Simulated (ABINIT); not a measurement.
## PbO (P4/nmm): changed settings of a GW run in ABINIT

A base run on PbO (P4/nmm), then changed inputs.

Main program and level: ABINIT 10.8.3; PBE and many-body steps on it, plane waves.

The database entry behind the starting cell differs from later determinations by our own check (c about 1 % long), so it need not match the best structure at ambient conditions.

## 1. The structure

Symmetry: P4/nmm, No. 129, tetragonal system. Conventional cell: a = 3.960 Å, b = 3.960 Å, c = 5.070 Å, α = 90.00°, β = 90.00°, γ = 90.00°. Pb has 4 O at 2.32 Å nearest. Nearest to O lie 4 Pb at 2.32 Å. Farther neighbours and most contacts between anions are not listed.

 The runs that relaxed it are not among those shown. Spin-orbit coupling is left out unless a step names it.

## 2. Screening, 4×4×2 mesh, 77 bands, screening to 108.8 eV

This step: ABINIT 10.8.3; RPA screening on PBE, plane waves, norm-conserving pseudopotentials.

The RPA dielectric matrix is built and inverted for each q.

Contents of run.abi:

```
acell 3*1.0 Angstrom
rprim 
  3.960000000000 0.000000000000 0.000000000000
  0.000000000000 3.960000000000 0.000000000000
  0.000000000000 0.000000000000 5.070000000000
ntypat 2
znucl 82 8
natom 4
typat 1 1 2 2
xred 
  0.000000000000 0.500000000000 0.238990104020
  0.500000000000 0.000000000000 0.761009895980
  0.000000000000 0.000000000000 0.000000000000
  0.500000000000 0.500000000000 0.000000000000
pp_dirpath "pseudos"
pseudos "Pb.upf, O.upf"
ecut 42
ngkpt 4 4 2
nshiftk 1
shiftk 0 0 0
kptopt 1
chksymbreak 0
istwfk *1
occopt 1
irdwfk 1
optdriver 3
nband 77
ecuteps 4
inclvkb 2
awtr 1
symchi 1
indata_prefix "in"
outdata_prefix "out"
tmpdata_prefix "tmp"
```

Started as:

```console
$ OMP_NUM_THREADS=1 mpirun -n 4 abinit run.abi > log
```

The log of the run:

```text
.Version 10.8.3 of ABINIT. v10.8.2 released Aug 2026.

 Symmetries : space group P4/n m m (#129); Bravais tP (primitive tetrag.)
[... echo of the input left out ...]
== DATASET  1 ==================================================================
-   mpi_nproc: 4, omp_nthreads: 1 (-1 if OMP is not activated)

--- !DatasetInfo
iteration_state: {dtset: 1, }
dimensions: {natom: 4, nkpt: 12, mband: 77, nsppol: 1, nspinor: 1, nspden: 1, mpw: 7032, }
cutoff_energies: {ecut:  42.0, pawecutdg:  -1.0, }
electrons: {nelect:   5.60000000E+01, charge:   0.00000000E+00, occopt:   1.00000000E+00, tsmear:   1.00000000E-02, }

 SCREENING: Calculation of the susceptibility and dielectric matrices

 Based on a program developped by R.W. Godby, V. Olevano, G. Onida, and L. Reining.
 Incorporated in ABINIT by V. Olevano, G.-M. Rignanese, and M. Torrent.
.Using double precision arithmetic ; gwpc =  8

[... cell and pseudopotentials left out ...]
--------------------------------------------------------------------------------

 ==== K-mesh for the wavefunctions ====
 Number of points in the irreducible wedge :    12
[... list of points left out ...]
 Together with 16 symmetry operations and time-reversal symmetry
 yields    32 points in the full Brillouin Zone.

 ==== Q-mesh for the screening function ====
 Number of points in the irreducible wedge :    12
[... list of points left out ...]
 Together with 16 symmetry operations and time-reversal symmetry
 yields    32 points in the full Brillouin Zone.

 setmesh: FFT mesh size selected  =    30x   30x   40
          total number of points  =        36000

 vcoul_init : cutoff-mode = AUXILIARY_FUNCTION
 q-points for optical limit:   1
     1)      0.000010    0.000020    0.000030

- screening: taking advantage of time-reversal symmetry
- Maximum band index for partially occupied states nbvw = 28
- Remaining bands to be divided among processors   nbcw = 49
- Number of bands treated by each node ~12

 Number of electrons calculated from density =   56.0000; Expected =   56.0000
 average of density, n =  0.104374
 r_s =    1.3176
 omega_plasma =   31.1639 [eV]

 calculating chi0 at frequencies [eV] :
  1    0.000000E+00    0.000000E+00
  2    0.000000E+00    3.116392E+01

--------------------------------------------------------------------------------
  q-point number  1        q = ( 0.000000, 0.000000, 0.000000) [r.l.u.]
--------------------------------------------------------------------------------
[... chi0 elements left out ...]
 For q-point:  0.000010 0.000020 0.000030
  dielectric constant =   6.4521
  dielectric constant without local fields =   7.2663

  Average fulfillment of the sum rule on Im[epsilon] for q-point    1 :     39.15  [%]
[... wings left out ...]
  q-point number  2        q = ( 0.250000, 0.000000, 0.000000) [r.l.u.]
--------------------------------------------------------------------------------
[... chi0 elements left out ...]
  Average fulfillment of the sum rule on Im[epsilon] for q-point    2 :     54.64  [%]

 [... 10 further q-points ...]
```

Run time: 85 s. Hardware: 4 MPI ranks of Arm Neoverse V1, shared host; peak memory 1.6 GiB.

Numbers from this step:

| Item | Value |
| --- | --- |
| ε∞ with local fields, on this mesh, along the program's q direction | 6.452 |
| the same without local fields | 7.266 |
| plasma frequency | 31.16 eV |
| plane waves in the screening matrix | 213 |

Local fields lower ε∞ by 11 %. On a Γ-centred mesh this coarse the value itself is usually too large, while a short band sum pulls it down.

## 3. Base

The self-energy is evaluated for the states that the input lists, and the levels follow from it, in one-shot runs by the linearised quasiparticle equation.

This step: G0W0 on PBE, plane waves, norm-conserving pseudopotentials.

Edit run.abi of step 2 so:

```diff
@@ -25,8 +25,17 @@
 irdwfk 1
-optdriver 3
+optdriver 4
 nband 77
+gwcalctyp 0
+ecutsigx 42
+symsigma 1
+nkptgw 2
+kptgw 
+  0.0000000000 0.0000000000 0.0000000000
+  0.5000000000 0.5000000000 0.0000000000
+bdgw 
+  26 30
+  27 30
 ecuteps 4
-inclvkb 2
-awtr 1
-symchi 1
+irdscr 1
+ppmodel 1
 indata_prefix "in"
```

The log of the run:

```text
.Version 10.8.3 of ABINIT. v10.8.2 released Aug 2026.

 Symmetries : space group P4/n m m (#129); Bravais tP (primitive tetrag.)
[... echo of the input left out ...]
== DATASET  1 ==================================================================
-   mpi_nproc: 4, omp_nthreads: 1 (-1 if OMP is not activated)

--- !DatasetInfo
iteration_state: {dtset: 1, }
dimensions: {natom: 4, nkpt: 12, mband: 77, nsppol: 1, nspinor: 1, nspden: 1, mpw: 7032, }
cutoff_energies: {ecut:  42.0, pawecutdg:  -1.0, }
electrons: {nelect:   5.60000000E+01, charge:   0.00000000E+00, occopt:   1.00000000E+00, tsmear:   1.00000000E-02, }

 SIGMA: Calculation of the GW corrections

 Based on a program developped by R.W. Godby, V. Olevano, G. Onida, and L. Reining.
 Incorporated in ABINIT by V. Olevano, G.-M. Rignanese, and M. Torrent.
.Using double precision arithmetic ; gwpc =  8

[... cell and pseudopotentials left out ...]
--------------------------------------------------------------------------------

 ==== K-mesh for the wavefunctions ====
 Number of points in the irreducible wedge :    12
[... list of points left out ...]
 Together with 16 symmetry operations and time-reversal symmetry
 yields    32 points in the full Brillouin Zone.

 ==== Q-mesh for screening function ====
 Number of points in the irreducible wedge :    12
[... list of points left out ...]
 Together with 16 symmetry operations and time-reversal symmetry
 yields    32 points in the full Brillouin Zone.

 vcoul_init : cutoff-mode = AUXILIARY_FUNCTION
 q-points for optical limit:   1
     1)      0.000010    0.000020    0.000030
 setmesh: FFT mesh size selected  =    48x   48x   60
          total number of points  =       138240

 Number of electrons calculated from density =   56.0000; Expected =   56.0000
 average of density, n =  0.104374
 r_s =    1.3176
 omega_plasma =   31.1639 [eV]

 === KS Band Gaps ===
  >>>> For spin  1
   Minimum direct gap =   2.1149 [eV], located at k-point      :   0.5000  0.5000  0.0000
   Fundamental gap    =   1.1262 [eV], Top of valence bands at :   0.0000  0.0000  0.0000
                                       Bottom of conduction at :   0.5000  0.5000  0.0000
 SIGMA fundamental parameters:
 PLASMON POLE MODEL  1
 number of plane-waves for SigmaX                 6975
 number of plane-waves for SigmaC and W            213
 number of plane-waves for wavefunctions          6975
 number of bands                                    77
 number of independent spin polarizations            1
 number of spinorial components                      1
 number of k-points in IBZ                          12
 number of q-points in IBZ                          12
 number of symmetry operations                      16
 number of k-points in BZ                           32
 number of q-points in BZ                           32
 number of frequencies for dSigma/dE                 9
 frequency step for dSigma/dE [eV]                0.25
 number of omega for Sigma on real axis              0
 max omega for Sigma on real axis  [eV]           0.00
 zcut for avoiding poles [eV]                     0.10

 EPSILON^-1 parameters (SCR file):
 dimension of the eps^-1 matrix on file            213
 dimension of the eps^-1 matrix used               213
 number of plane-waves for wavefunctions          6975
 number of bands                                    77
 number of q-points in IBZ                          12
 number of frequencies                               2
 number of real frequencies                          1
 number of imag frequencies                          1

 matrix elements of self-energy operator (all in [eV])

 Perturbative Calculation

--- !SelfEnergy_ee
iteration_state: {dtset: 1, }
kpoint     : [   0.000,    0.000,    0.000, ]
spin       : 1
KS_gap     :    2.411
QP_gap     :    2.847
Delta_QP_KS:    0.436
data: !SigmaeeData |
     Band     E0 <VxcDFT>   SigX SigC(E0)      Z dSigC/dE  Sig(E)    E-E0       E
       26   5.510 -19.674 -24.500   5.261   0.759  -0.318 -19.343   0.331   5.841
       27   5.510 -19.674 -24.500   5.261   0.759  -0.318 -19.343   0.331   5.841
       28   7.102 -18.067 -20.547   2.975   0.791  -0.264 -17.675   0.392   7.495
       29   9.513 -12.427  -8.463  -2.973   0.835  -0.198 -11.599   0.829  10.342
       30  12.630 -11.343  -6.804  -3.471   0.835  -0.198 -10.452   0.892  13.521

--- !SelfEnergy_ee
iteration_state: {dtset: 1, }
kpoint     : [   0.500,    0.500,    0.000, ]
spin       : 1
KS_gap     :    2.115
QP_gap     :    2.057
Delta_QP_KS:   -0.058
data: !SigmaeeData |
     Band     E0 <VxcDFT>   SigX SigC(E0)      Z dSigC/dE  Sig(E)    E-E0       E
       27   6.114 -20.441 -25.102   5.257   0.758  -0.319 -19.989   0.452   6.566
       28   6.114 -20.441 -25.102   5.257   0.758  -0.319 -19.989   0.452   6.566
       29   8.228 -10.088  -6.818  -2.800   0.839  -0.193  -9.694   0.394   8.623
       30   8.228 -10.089  -6.818  -2.800   0.839  -0.193  -9.694   0.395   8.623

== END DATASET(S) ==============================================================
================================================================================

 -outvars: echo values of variables after computation  --------
           etotal      0.0000000000E+00
            nband          77
             nkpt          12
          spgroup         129
 [... the other variables as echoed above ...]

 Calculation completed.
```

Elapsed: 12 s, on 4 MPI ranks; peak memory 1.3 GiB; 46 s of CPU time.

Numbers from this step:

* G0W0 gap on the points computed: 1.128 eV
* starting gap on the mesh: 1.126 eV
* k of the valence top: 0, 0, 0
* k of the conduction bottom: 0.5, 0.5, 0
* Z at the valence top: 0.791
* Z at the conduction bottom: 0.839
* least direct G0W0 gap on the computed points: 2.057 eV

The gap on the mesh goes from 1.13 eV to 1.13 eV, a correction of +0.002 eV.

## 4. Smaller part of the screening matrix

Edit run.abi of step 3 so:

```diff
@@ -37,3 +37,3 @@
   27 30
-ecuteps 4
+ecuteps 2
 irdscr 1
```

The log of the run:

```text
.Version 10.8.3 of ABINIT. v10.8.2 released Aug 2026.

 Symmetries : space group P4/n m m (#129); Bravais tP (primitive tetrag.)
[... echo of the input left out ...]
== DATASET  1 ==================================================================
-   mpi_nproc: 4, omp_nthreads: 1 (-1 if OMP is not activated)

--- !DatasetInfo
iteration_state: {dtset: 1, }
dimensions: {natom: 4, nkpt: 12, mband: 77, nsppol: 1, nspinor: 1, nspden: 1, mpw: 7032, }
cutoff_energies: {ecut:  42.0, pawecutdg:  -1.0, }
electrons: {nelect:   5.60000000E+01, charge:   0.00000000E+00, occopt:   1.00000000E+00, tsmear:   1.00000000E-02, }

 SIGMA: Calculation of the GW corrections

 Based on a program developped by R.W. Godby, V. Olevano, G. Onida, and L. Reining.
 Incorporated in ABINIT by V. Olevano, G.-M. Rignanese, and M. Torrent.
.Using double precision arithmetic ; gwpc =  8

[... cell and pseudopotentials left out ...]
--------------------------------------------------------------------------------

 ==== K-mesh for the wavefunctions ====
 Number of points in the irreducible wedge :    12
[... list of points left out ...]
 Together with 16 symmetry operations and time-reversal symmetry
 yields    32 points in the full Brillouin Zone.

 ==== Q-mesh for screening function ====
 Number of points in the irreducible wedge :    12
[... list of points left out ...]
 Together with 16 symmetry operations and time-reversal symmetry
 yields    32 points in the full Brillouin Zone.

 vcoul_init : cutoff-mode = AUXILIARY_FUNCTION
 q-points for optical limit:   1
     1)      0.000010    0.000020    0.000030
 setmesh: FFT mesh size selected  =    48x   48x   60
          total number of points  =       138240

 Number of electrons calculated from density =   56.0000; Expected =   56.0000
[...]
number of omega for Sigma on real axis              0
 max omega for Sigma on real axis  [eV]           0.00
 zcut for avoiding poles [eV]                     0.10

 EPSILON^-1 parameters (SCR file):
 dimension of the eps^-1 matrix on file            213
 dimension of the eps^-1 matrix used                83
 number of plane-waves for wavefunctions          6975
 number of bands                                    77
 number of q-points in IBZ                          12
 number of frequencies                               2
 number of real frequencies                          1
 number of imag frequencies                          1

 matrix elements of self-energy operator (all in [eV])

 Perturbative Calculation

--- !SelfEnergy_ee
iteration_state: {dtset: 1, }
kpoint     : [   0.000,    0.000,    0.000, ]
spin       : 1
KS_gap     :    2.411
QP_gap     :    2.888
Delta_QP_KS:    0.477
data: !SigmaeeData |
     Band     E0 <VxcDFT>   SigX SigC(E0)      Z dSigC/dE  Sig(E)    E-E0       E
       26   5.510 -19.674 -24.500   4.928   0.775  -0.290 -19.595   0.080   5.590
       27   5.510 -19.674 -24.500   4.928   0.775  -0.290 -19.595   0.080   5.590
       28   7.102 -18.067 -20.547   2.827   0.802  -0.246 -17.788   0.279   7.381
[...]
--- !SelfEnergy_ee
iteration_state: {dtset: 1, }
kpoint     : [   0.500,    0.500,    0.000, ]
spin       : 1
KS_gap     :    2.115
QP_gap     :    2.258
Delta_QP_KS:    0.143
data: !SigmaeeData |
     Band     E0 <VxcDFT>   SigX SigC(E0)      Z dSigC/dE  Sig(E)    E-E0       E
[...]
29   8.228 -10.088  -6.818  -2.868   0.841  -0.190  -9.751   0.338   8.566
       30   8.228 -10.089  -6.818  -2.868   0.841  -0.190  -9.751   0.338   8.566

== END DATASET(S) ==============================================================
================================================================================

 -outvars: echo values of variables after computation  --------
           etotal      0.0000000000E+00
            nband          77
             nkpt          12
          spgroup         129
 [... the other variables as echoed above ...]

 Calculation completed.
```

The job ended after 7.4 s (4 MPI ranks; peak memory 1.1 GiB).

This step gave:

* G0W0 gap on the points computed: 1.185 eV
* starting gap on the mesh: 1.126 eV
* k of the valence top: 0, 0, 0
* k of the conduction bottom: 0.5, 0.5, 0
* Z at the valence top: 0.802
* Z at the conduction bottom: 0.841
* least direct G0W0 gap on the computed points: 2.258 eV

## 5. Scissors in G

Edit run.abi of step 4 so:

```diff
@@ -37,5 +37,6 @@
   27 30
-ecuteps 2
+ecuteps 4
 irdscr 1
 ppmodel 1
+mbpt_sciss 1.0 eV
 indata_prefix "in"
```

The log of the run:

```text
.Version 10.8.3 of ABINIT. v10.8.2 released Aug 2026.

 Symmetries : space group P4/n m m (#129); Bravais tP (primitive tetrag.)
[... echo of the input left out ...]
== DATASET  1 ==================================================================
-   mpi_nproc: 4, omp_nthreads: 1 (-1 if OMP is not activated)

--- !DatasetInfo
iteration_state: {dtset: 1, }
dimensions: {natom: 4, nkpt: 12, mband: 77, nsppol: 1, nspinor: 1, nspden: 1, mpw: 7032, }
cutoff_energies: {ecut:  42.0, pawecutdg:  -1.0, }
electrons: {nelect:   5.60000000E+01, charge:   0.00000000E+00, occopt:   1.00000000E+00, tsmear:   1.00000000E-02, }

 SIGMA: Calculation of the GW corrections

 Based on a program developped by R.W. Godby, V. Olevano, G. Onida, and L. Reining.
 Incorporated in ABINIT by V. Olevano, G.-M. Rignanese, and M. Torrent.
.Using double precision arithmetic ; gwpc =  8

[... cell and pseudopotentials left out ...]
--------------------------------------------------------------------------------

 ==== K-mesh for the wavefunctions ====
 Number of points in the irreducible wedge :    12
[... list of points left out ...]
 Together with 16 symmetry operations and time-reversal symmetry
 yields    32 points in the full Brillouin Zone.

 ==== Q-mesh for screening function ====
 Number of points in the irreducible wedge :    12
[... list of points left out ...]
 Together with 16 symmetry operations and time-reversal symmetry
 yields    32 points in the full Brillouin Zone.

 vcoul_init : cutoff-mode = AUXILIARY_FUNCTION
 q-points for optical limit:   1
     1)      0.000010    0.000020    0.000030
 setmesh: FFT mesh size selected  =    48x   48x   60
          total number of points  =       138240

 Number of electrons calculated from density =   56.0000; Expected =   56.0000
[...]
max omega for Sigma on real axis  [eV]           0.00
 zcut for avoiding poles [eV]                     0.10
 scissor energy [eV]                              1.00

 EPSILON^-1 parameters (SCR file):
 dimension of the eps^-1 matrix on file            213
 dimension of the eps^-1 matrix used               213
 number of plane-waves for wavefunctions          6975
 number of bands                                    77
 number of q-points in IBZ                          12
 number of frequencies                               2
 number of real frequencies                          1
 number of imag frequencies                          1

 matrix elements of self-energy operator (all in [eV])

 Perturbative Calculation

--- !SelfEnergy_ee
iteration_state: {dtset: 1, }
kpoint     : [   0.000,    0.000,    0.000, ]
spin       : 1
KS_gap     :    2.411
QP_gap     :    2.933
Delta_QP_KS:    0.522
data: !SigmaeeData |
     Band     E0 <VxcDFT>   SigX SigC(E0)      Z dSigC/dE  Sig(E)    E-E0       E
       26   5.510 -19.674 -24.500   5.302   0.760  -0.316 -19.312   0.362   5.872
       27   5.510 -19.674 -24.500   5.302   0.760  -0.316 -19.312   0.362   5.872
       28   7.102 -18.067 -20.547   3.036   0.794  -0.260 -17.625   0.441   7.544
[...]
--- !SelfEnergy_ee
iteration_state: {dtset: 1, }
kpoint     : [   0.500,    0.500,    0.000, ]
spin       : 1
KS_gap     :    2.115
QP_gap     :    2.153
Delta_QP_KS:    0.038
data: !SigmaeeData |
     Band     E0 <VxcDFT>   SigX SigC(E0)      Z dSigC/dE  Sig(E)    E-E0       E
[...]
29   8.228 -10.088  -6.818  -2.837   0.840  -0.190  -9.564   0.524   8.752
       30   8.228 -10.089  -6.818  -2.837   0.840  -0.190  -9.565   0.524   8.753

== END DATASET(S) ==============================================================
================================================================================

 -outvars: echo values of variables after computation  --------
           etotal      0.0000000000E+00
            nband          77
             nkpt          12
          spgroup         129
 [... the other variables as echoed above ...]

 Calculation completed.
```

Wall time 12 s (4 MPI ranks); peak memory 1.2 GiB; 44 s of CPU time.

This step gave:

```yaml
g0w0_gap_on_the_points_computed: 1.208 eV
starting_gap_on_the_mesh: 1.126 eV
k_of_the_valence_top: 0, 0, 0
k_of_the_conduction_bottom: 0.5, 0.5, 0
z_at_the_valence_top: 0.794
z_at_the_conduction_bottom: 0.84
least_direct_g0w0_gap_on_the_computed_points: 2.153 eV
```

(Continued in part 2 of 2.)

[Paths, hosts, dates, memory and timing lines, banners, echoed tables and standing remarks are left out of the program output.]

[Logs are printed without paths, hosts, clocks, repeated set-up lines and the standing remarks that a program may print on its own settings, such as how far it seeks lower states.]

[Runs of the session that timed out or met a known fault of the program may be left out.]

[Hosts, paths, dates, database ids (printed as entryN), source tags and the programs' standing remarks are cut or masked in the printed files.]

[G0W0 gaps are taken among the corrected bands and points alone; a level outside them can change the order at an edge.]

[Where the unnamed code stands beside ABINIT at settings called matched, ABINIT's density can come from a denser mesh and the files from another edition; pairs whose starting gaps differed by over 0.03 eV were left out, so agreement reads better than it is.]
